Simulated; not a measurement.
**How Be2C absorbs and reflects light**

What colour and refractive index does Be2C have at this level of theory? The cell comes from an older database entry, whose edges can differ from later determinations, mostly by under a per cent.

Calculated with an electronic-structure code; DFT, PBE, plane-wave PAW, default files, scalar-relativistic, independent-particle optical response without local fields.

The database entry behind the starting cell differs from later determinations by our own check (0.1 to 0.3 % short, probably kX units), so it need not match the best structure at ambient conditions.

### 1. Starting point

Symmetry: Fm-3m, No. 225, cubic system. The conventional cell has a = 4.330 Å, b = 4.330 Å, c = 4.330 Å, α = 90.00°, β = 90.00°, γ = 90.00°. Nearest to C lie 8 Be at 1.87 Å. Nearest to Be lie 4 C at 1.87 Å. Farther neighbours are not listed.

### 2. Ground state and bands

First the ground state: is it a metal or has it a gap?

This step: DFT, PBE, plane-wave PAW, default files, scalar-relativistic, ground state.

File input.yaml:

```yaml
crystal:
  lattice:
    - [0.0, 2.165, 2.165]
    - [2.165, 0.0, 2.165]
    - [2.165, 2.165, 0.0]
  atoms:
    - { symbol: C, position: [0.0, 0.0, 0.0] }
    - { symbol: Be, position: [0.75, 0.75, 0.75] }
    - { symbol: Be, position: [0.25, 0.25, 0.25] }
kpoints:
  mp_grid: { grid: [9, 9, 9] }
  band_path:
    path:
      - [[0.0, 0.0, 0.0], [0.5, 0.0, 0.5], [0.5, 0.25, 0.75], [0.375, 0.375, 0.75], [0.0, 0.0, 0.0], [0.5, 0.5, 0.5], [0.625, 0.25, 0.625], [0.5, 0.25, 0.75], [0.5, 0.5, 0.5], [0.375, 0.375, 0.75]]
      - [[0.625, 0.25, 0.625], [0.5, 0.0, 0.5]]
    npoints: 7
scf:
  occupations: { method: fermi_dirac, width: 0.05 }
  n_extra_bands: 7
hamiltonian:
  xc: pbe
  pseudopotentials: { kind: paw }
output:
  forces: true
  stress: true
  populations: true
  write_bands: true
```

Started as:

```
$ dft run input.yaml --threads 2 --pin off --max-ram 5120MiB --backend cpu --events-out ev --progress --plain --runs-dir out
```

Numbers of over 12 decimals in the logs are rounded to 6 here.

The program printed:

```text
scf.n_extra_bands = 7 over 4 filled bands (N_el = 8.0): the run solves 11 bands
Engine: dft, aarch64-unknown-linux-gnu
Pseudopotentials: kind: paw
Pseudopotential: C, paw, valence charge 4, recommended cutoff 420 eV (normal), C.paw
Pseudopotential: Be, paw, valence charge 2, recommended cutoff 420 eV (normal), Be.paw
Functional definition: PBE
  parameter kappa = 0.804
  parameter beta = 0.066725
  exchange = pbe_x(kappa = kappa, mu = beta*pi^2/3)
  correlation = pbe_c(beta = beta)
Crystal: 3 atoms, lattice volume = 20.296 Å³
Basis set: ecut = 420 eV, 411 PW (Γ), exchange–correlation on 48×48×48 points (8 copies of the dense FFT grid, shifted against one another)
Bands: 11, of which v1, the nominal top of the filled ones, is band 4 counted from 1 (3 counted from 0)
Symmetry: 48 space group operations
Space group: Fm-3m (ITA 225), of the structure as read, at distance tolerance 2.7e-5 Å
k-points: 35 of 729
Non-local potential: C, projectors of the file, l = 0: 2, l = 1: 2, l = 2: 1
Non-local potential: Be, projectors of the file, l = 0: 2, l = 1: 2, l = 2: 1
PAW form: soft (Blöchl's): semilocal exchange-correlation on the pseudo side does not see the compensation charge
PAW one-centre angular grid: C, 110 points (default); XC on 64 Gauss nodes
PAW one-centre angular grid: Be, 110 points (default); XC on 64 Gauss nodes
Initial density: superposition of atomic densities (neutral atoms: chi_scale 0, normalization atom), corrected by the library's trained network
Initial wavefunctions: pseudopotential atomic-orbital guess
Functional: x = pbe(κ = 0.804, μ = 0.219515), c = pbe(β = 0.066725)
SCF iter   1: F=—  HF=-437.171966 eV  |F-HF|=—  |Δ(HF+E_count)|=         —  Δρ=6.52e-4  dr2=1.80e-5  ethr=1.77e-3  ⟨swp⟩=5.4  Hψ=2538  notcnv=0  defer=1
preconditioner: auto → none  [insulator: Δε(μ)=1.312 eV  Ē_g=16.930 eV  σ=0.050 eV  W_gap=1.00  n_scr=0 (ndim 8)  ℏωp=23.3 eV  f_vac=0.000  D(μ)=0.00/eV (n_scr^D=0)  ε∞_Penn≈2.9]
SCF iter   2: F=—  HF=-437.172160 eV  |F-HF|=—  |Δ(HF+E_count)|=   1.94e-4  Δρ=3.32e-4  dr2=4.76e-6  ethr=2.25e-7  ⟨swp⟩=2.3  Hψ=815  notcnv=0  defer=1
SCF iter   3: F=—  HF=-437.172139 eV  |F-HF|=—  |Δ(HF+E_count)|=   2.17e-5  Δρ=9.19e-5  dr2=1.91e-6  ethr=5.95e-8  ⟨swp⟩=2.0  Hψ=458  notcnv=0  defer=1
SCF iter   4: F=—  HF=-437.172138 eV  |F-HF|=—  |Δ(HF+E_count)|=   5.49e-7  Δρ=2.90e-5  dr2=1.80e-7  ethr=2.38e-8  ⟨swp⟩=1.6  Hψ=384  notcnv=0  defer=1
iter 5 did not close the SCF: its close was put off for the readings that it lacked (scf_convergence_deferred on its scf_iter line)
SCF iter   5: F=-437.172138 eV  HF=-437.172138 eV  |F-HF|=4.38e-9  |Δ(HF+E_count)|=   3.96e-8  Δρ=5.80e-6  dr2=6.88e-9  ethr=2.25e-9  ⟨swp⟩=2.2  Hψ=443  notcnv=0  defer=1
SCF iter   6: F=-437.172138 eV  HF=-437.172138 eV  |F-HF|=1.95e-10  |Δ(HF+E_count)|=   1.29e-9  Δρ=1.21e-6  dr2=3.02e-10  ethr=8.60e-11  ⟨swp⟩=4.2  Hψ=1489  notcnv=0
SCF 1 converged in 6 iterations: F = -437.172138 eV  dr2 = 3.02e-10
  greatest PAW one-centre occupation: 0.622 electrons in one spin orbital (limit 2), on the C atom at site 0 (counted from 0), in its partial waves of l = 0
NSCF: frozen V_eff on 72 k-points
SCF converged after 6 iterations
Free energy (F): -437.172138 eV
Harris-Foulkes:  -437.172138 eV  (|F-HF|=1.95e-10)
Internal energy: -437.172138 eV  (E = F + TS)
E sigma→0 (E₀):  -437.172138 eV
Entropy (-TS):   -0.000000 eV (-0.000 meV/atom)
Fermi energy:    10.218623 eV
--- Per-component energies (eV) ---
  E_band       = 25.180392
  E_kinetic    = 135.250182
  E_local      = -87.386231  (includes V_loc(G=0)·N_el)
  E_nonlocal   = 35.288404
  E_hartree    = 27.467876
  E_xc         = -89.287586
  E_vxc        = -103.426740  (∫ρ·V_xc dr)
  E_paw        = -218.372405  (= ΣΔE_a)
  E_vpaw       = -9.481137  (= ΣTr[D̂ρ^β])
  E_aug_tail   = 0.000007  (compensation charges beyond the density's cutoff)
  E_ewald      = -240.132385
  E_smearing   = -0.000000  (= −TS)
  E_closure    = 0.000000  (closes the sum)
  Σ components = -437.172138   (vs F -437.172138, Δ=0.00e0)
--- Forces (eV/Å), atoms counted from 1 ---
  atom   1  C     -0.00000000     0.00000000     0.00000000
  atom   2  Be    -0.00000000     0.00000000     0.00000000
  atom   3  Be     0.00000000    -0.00000000    -0.00000000
  max |Σ_I F_I| component: 2.78e-17 eV/Å
--- Stress (GPa, compression-positive) ---
       -0.221816       0.000000      -0.000000
       -0.000000      -0.221816      -0.000000
        0.000000       0.000000      -0.221816
  P = ⅓ Tr σ = -0.2218 GPa (-2.218 kbar)
--- Band table (eV; the first three rows and the last of 35) ---
  k-point 0: bands = [-5.4483, 9.5788, 9.5788, 9.5788, 13.7140, 13.7140, 13.7140, 16.3198, ... 3 higher]
  k-point 1: bands = [-5.2517, 8.0162, 9.2157, 9.2157, 14.2437, 14.2437, 14.6602, 16.7935, ... 3 higher]
  k-point 2: bands = [-4.6720, 5.4019, 8.5642, 8.5642, 14.9984, 14.9984, 15.5802, 17.9278, ... 3 higher]
  k-point 34: bands = [-1.6490, 2.8591, 3.9186, 4.2995, 15.0307, 17.5868, 18.3250, 20.5134, ... 3 higher]
--- Löwdin populations: 3 sites ---
  site symbol       q [e]
     0      C      6.2928
     1     Be      0.5518
     2     Be      0.5518
  spilling = 0.075450 (of n_electrons = 8.000000)
```

Elapsed: 0.82 s, on 2 threads of Arm Neoverse V1, shared host; peak memory 0.21 GiB.

Numbers from this step:

* free energy: -437.1721 eV
* Fermi energy: 10.22 eV
* gap by band count: 1.314 eV
* electrons: 8
* symmetry operations: 48
* pressure: -0.2218 GPa
* volume: 20.30 Å³
* gap on the path: 1.170 eV
* least direct gap on the path: 4.135 eV

There is a gap, 1.17 eV on the path, so no carriers' term is needed. The cell is left with a pressure of -0.2 GPa, as it stands unrelaxed at this level.

Electronic bands along the path, in eV, zero at the Fermi level; v1 is the highest filled band, c1 the lowest empty one:

```
          point      v4     v3     v2     v1    c1    c2     c3     c4
              Γ  -15.67  -0.64  -0.64  -0.64  3.50  3.50   3.50   6.10
0.43 of the way  -14.71  -3.28  -3.28  -3.13  4.09  4.34   7.04   7.04
              X  -12.06  -7.41  -5.36  -5.36  0.53  5.09  12.61  12.61
0.43 of the way  -11.94  -7.24  -6.04  -5.66  1.90  5.87  11.02  12.84
              W  -11.73  -6.89  -6.54  -6.54  5.08  7.49   8.88   8.88
0.43 of the way  -11.81  -7.25  -6.80  -5.57  4.00  7.86   8.63  10.31
              K  -11.90  -7.48  -6.92  -4.62  2.67  7.65  10.91  10.94
0.43 of the way  -13.81  -6.39  -4.77  -2.14  4.99  6.27   7.41   8.31
              Γ  -15.67  -0.64  -0.64  -0.64  3.50  3.50   3.50   6.10
0.43 of the way  -14.94  -4.63  -1.61  -1.61  4.75  4.75   5.31   7.63
              L  -12.81  -9.36  -2.47  -2.47  4.38  4.38   6.36   9.18
0.43 of the way  -12.55  -8.98  -4.07  -3.26  4.01  6.10   7.65   9.93
              U  -11.90  -7.48  -6.92  -4.62  2.67  7.65  10.91  10.94
0.57 of the way  -11.81  -7.25  -6.80  -5.57  4.00  7.86   8.63  10.31
              W  -11.73  -6.89  -6.54  -6.54  5.08  7.49   8.88   8.88
0.57 of the way  -12.46  -8.85  -4.32  -3.66  4.45  5.71   8.41  10.01
              L  -12.81  -9.36  -2.47  -2.47  4.38  4.38   6.36   9.18
0.57 of the way  -12.36  -8.69  -4.94  -3.67  3.70  7.22   8.47   9.85
              K  -11.90  -7.48  -6.92  -4.62  2.67  7.65  10.91  10.94
      jump to U  -11.90  -7.48  -6.92  -4.62  2.67  7.65  10.91  10.94
0.43 of the way  -11.96  -7.25  -6.38  -5.12  1.58  5.87  11.95  11.98
              X  -12.06  -7.41  -5.36  -5.36  0.53  5.09  12.61  12.61
```

The electronic bands as a text plot (rows in eV, shown from -8.6 to 6.5 only):

```
    6.2 |+++        +       ++  ++++   ++++ +           +++
    5.6 |  +       +          ++     ++              +         +
    5.0 |      ++++   +     ++++    ++++   +      +++ ++        +
    4.3 | + +++      +     +   +++  +   +++++    +   ++++++
    3.7 |+++           +  +     ++++            +          +
    3.1 |           +   +                    ++             ++
    2.4 |    ++          +                     +              +
    1.8 |      +   +
    1.2 |                                                      +
    0.5 |       +++                                             +
   -0.1 |
   -0.7 |**                    *****
   -1.4 | *                   * ** ***
   -2.0 |  *                **        **
   -2.6 |                      *    *   ****           ***
   -3.3 |   *              *   *           **         *   *
   -3.9 |    **           *   *             **       *    ***
   -4.5 |    ***         *  **       *        **     *       **
   -5.2 |       ***     *     *                 *   *      *   **
   -5.8 |      *   **  *   *                 *   * **       *  *
   -6.4 |           ***   * **        *       *  ***         *
   -7.1 |       *  *******                     ****           **
   -7.7 |        **     ****           *      **   **        *  *
   -8.3 |                                    *              *
         Γ       X    W  K        Γ      L     U  W     L   K|U X
```

### 3. Spectrum

The spectrum is a sum over vertical transitions between filled and empty bands at the fixed density, so many empty bands are needed.

This step: DFT, PBE, plane-wave PAW, default files, scalar-relativistic, independent-particle optical response without local fields.

input.yaml, the sections that differ from step 2:

```yaml
kpoints:
  mp_grid: { grid: [9, 9, 9] }
scf:
  occupations: { method: fixed }
output:
  optics:
    e_range: [0, 20]
    de: 0.05
    sigma: 0.1
    nscf_kmesh: { grid: [12, 12, 12] }
    bands: auto
# crystal, hamiltonian: as in step 2
```

The program printed:

```text
[...]
Crystal: 3 atoms, lattice volume = 20.296 Å³
Basis set: ecut = 420 eV, 411 PW (Γ)
Bands: 8, of which v1, the nominal top of the filled ones, is band 4 counted from 1 (3 counted from 0)
Symmetry: 48 space group operations
[...]
k-points: 35 of 729
[...]
SCF iter   1: F=—  HF=-437.171922 eV  |F-HF|=—  |Δ(HF+E_count)|=         —  Δρ=6.53e-4  dr2=1.83e-5  ethr=1.77e-3  ⟨swp⟩=4.4  Hψ=1865  notcnv=0  defer=38
[...]
SCF iter   7: F=-437.172134 eV  HF=-437.172134 eV  |F-HF|=3.01e-12  |Δ(HF+E_count)|=  1.19e-10  Δρ=1.51e-7  dr2=4.59e-12  ethr=1.00e-12  ⟨swp⟩=2.1  Hψ=1139  notcnv=0
SCF 1 converged in 7 iterations: F = -437.172134 eV  dr2 = 4.59e-12
[...]
NSCF: frozen V_eff on 72 k-points
[...]
output.optics: what the bands over the 23 summed would add to eps1, eps2 and the energy-loss function is held between a lower and an upper bound (5 Lanczos steps). eps1, eps2 and their loss function (loss_summed_bands) are given on every row as the summed bands alone make them. Along an axis, on a row where the two bounds hold the loss function to about 1 % of the greater of itself and 0.5 % of |1/eps|, its cell (loss_completed) is given, with the completed eps1 and eps2 that it is formed of (a cell that is left empty reads nan in the table and null in the record). The two bounds hold it so along every axis on all 401 rows up to 20.000 eV. [rest of the remark cut]
SCF converged after 7 iterations
Free energy (F): -437.172134 eV
[...]
Internal energy: -437.172134 eV  (E = F + TS)
E sigma→0 (E₀):  -437.172134 eV
Fermi energy:    9.578859 eV
[...]
--- Band table (eV; the first three rows and the last of 35) ---
[...]
```

It took 6.7 s on 2 threads; peak memory 0.48 GiB; 12 s of CPU time.

Read-outs, printed or worked out from the files:

```
electronic dielectric constant ε∞, mean over x, y and z (by symmetry where fewer were run) : 7.245
absorption onset, first axis (α over 10⁴ cm⁻¹, or the direct gap if that lies higher)      : 4.135 eV
main peak of Im epsilon, first axis                                                        : 7.383 eV
least direct gap on the mesh                                                               : 4.135 eV
bands summed                                                                               : 23
spectra valid up to                                                                        : 42.17 eV
program's estimate of the k-sum error in Im epsilon                                        : 0.09 %
electrons in the f-sum                                                                     : 7.421
```

Table of Im ε, any direction by photon energy; read off at these points:

```
photon energy (eV)  Im ε, any direction
              3.50                    0
              4.00               0.0148
              4.50                 2.02
              5.00                 2.85
              5.50                 3.50
              6.00                 5.62
              6.50                 9.84
              7.00                 23.3
              7.40                 36.6
              7.50                 30.7
              8.00                 14.8
              8.50                 10.7
              9.00                 8.76
              9.50                 6.86
             10.00                 5.74
             10.50                 5.31
             11.00                 4.30
             11.50                 3.49
             12.00                 2.85
             12.50                 2.38
             13.00                 2.05
             13.50                 1.65
             14.00                 1.41
             14.50                 1.24
             15.00                 1.09
             15.50                0.952
             16.00                0.784
             16.50                0.696
             17.00                0.633
             17.50                0.553
             18.00                0.481
             18.50                0.456
             19.00                0.355
             19.50                0.329
             20.00                0.304
```

The Re ε, any direction by photon energy:

photon energy (eV), Re ε, any direction and a bar from the least value:
```
      0.0        7.2 #################
      0.5        7.3 #################
      1.0        7.4 #################
      1.5        7.5 #################
      2.0        7.7 #################
      2.5        8.1 ##################
      3.0        8.6 ##################
      3.5        9.3 ###################
      4.0       10.7 #####################
      4.5       11.7 ######################
      5.0       12.0 ######################
      5.5       13.1 #######################
      6.0       16.2 ###########################
      6.5       18.8 ##############################
      7.0       18.2 #############################
      7.5       -7.1 
      8.0       -6.9 
      8.5       -5.8 ##
      9.0       -5.3 ##
      9.5       -4.9 ###
     10.0       -4.2 ###
     10.5       -3.9 ####
     11.0       -3.9 ####
     11.5       -3.8 ####
     12.0       -3.4 ####
     12.5       -3.0 #####
     13.0       -2.7 #####
     13.5       -2.4 #####
     14.0       -2.1 ######
     14.5       -1.8 ######
     15.0       -1.7 ######
     15.5       -1.5 #######
     16.0       -1.3 #######
     16.5       -1.1 #######
     17.0       -1.0 #######
     17.5       -0.9 #######
     18.0       -0.7 #######
     18.5       -0.6 ########
     19.0       -0.5 ########
     19.5       -0.4 ########
     20.0       -0.3 ########
```

The refractive index n and extinction k by photon energy:

```
photon energy (eV)      n        k
                 0   2.69        0
                 1   2.71        0
                 2   2.78        0
                 3   2.93        0
                 4   3.27  0.00227
                 5   3.49    0.408
                 6   4.08    0.689
                 7   4.89     2.38
                 8   2.17     3.41
                 9   1.57     2.79
                10   1.21     2.38
                11  0.975     2.21
                12  0.723     1.97
                13  0.585     1.75
                14  0.462     1.53
                15  0.406     1.35
                16  0.329     1.19
                17  0.305     1.04
                18  0.271    0.889
                19  0.231    0.768
                20  0.256    0.594
```

Reflectivity at normal incidence, any direction against photon energy; read off at these points:

| photon energy (eV) | reflectivity at normal incidence, any direction (%) |
| --- | --- |
| 0.0 | 21.0 |
| 1.0 | 21.3 |
| 2.0 | 22.2 |
| 3.0 | 24.1 |
| 4.0 | 28.2 |
| 5.0 | 31.4 |
| 6.0 | 37.9 |
| 7.0 | 51.5 |
| 7.6 | 64.2 |
| 8.0 | 59.9 |
| 9.0 | 56.4 |
| 10.0 | 54.1 |
| 11.0 | 55.6 |
| 12.0 | 57.8 |
| 13.0 | 58.0 |
| 13.4 | 59.3 |
| 14.0 | 58.6 |
| 15.0 | 57.2 |
| 16.0 | 58.7 |
| 17.0 | 56.1 |
| 18.0 | 55.0 |
| 19.0 | 56.1 |
| 20.0 | 47.0 |

Values under 1 per cm are given as 1. Absorption coefficient, any direction against photon energy:

| photon energy (eV) | absorption coefficient, any direction (1/cm) |
| --- | --- |
| 0.00 | 1 |
| 1.00 | 1 |
| 2.00 | 1 |
| 3.00 | 1 |
| 4.00 | 920 |
| 5.00 | 2.1e5 |
| 6.00 | 4.2e5 |
| 7.00 | 1.7e6 |
| 8.00 | 2.8e6 |
| 9.00 | 2.5e6 |
| 10.00 | 2.4e6 |
| 11.00 | 2.5e6 |
| 12.00 | 2.4e6 |
| 13.00 | 2.3e6 |
| 14.00 | 2.2e6 |
| 15.00 | 2.0e6 |
| 16.00 | 1.9e6 |
| 17.00 | 1.8e6 |
| 18.00 | 1.6e6 |
| 19.00 | 1.5e6 |
| 20.00 | 1.2e6 |

[end of part 1 of 2]

[Logs are printed without paths, hosts, clocks, repeated set-up lines and the standing remarks that a program may print on its own settings, such as how far it seeks lower states.]

[Hosts, paths, dates, database ids (printed as entryN), source tags and the programs' standing remarks are cut or masked in the printed files.]
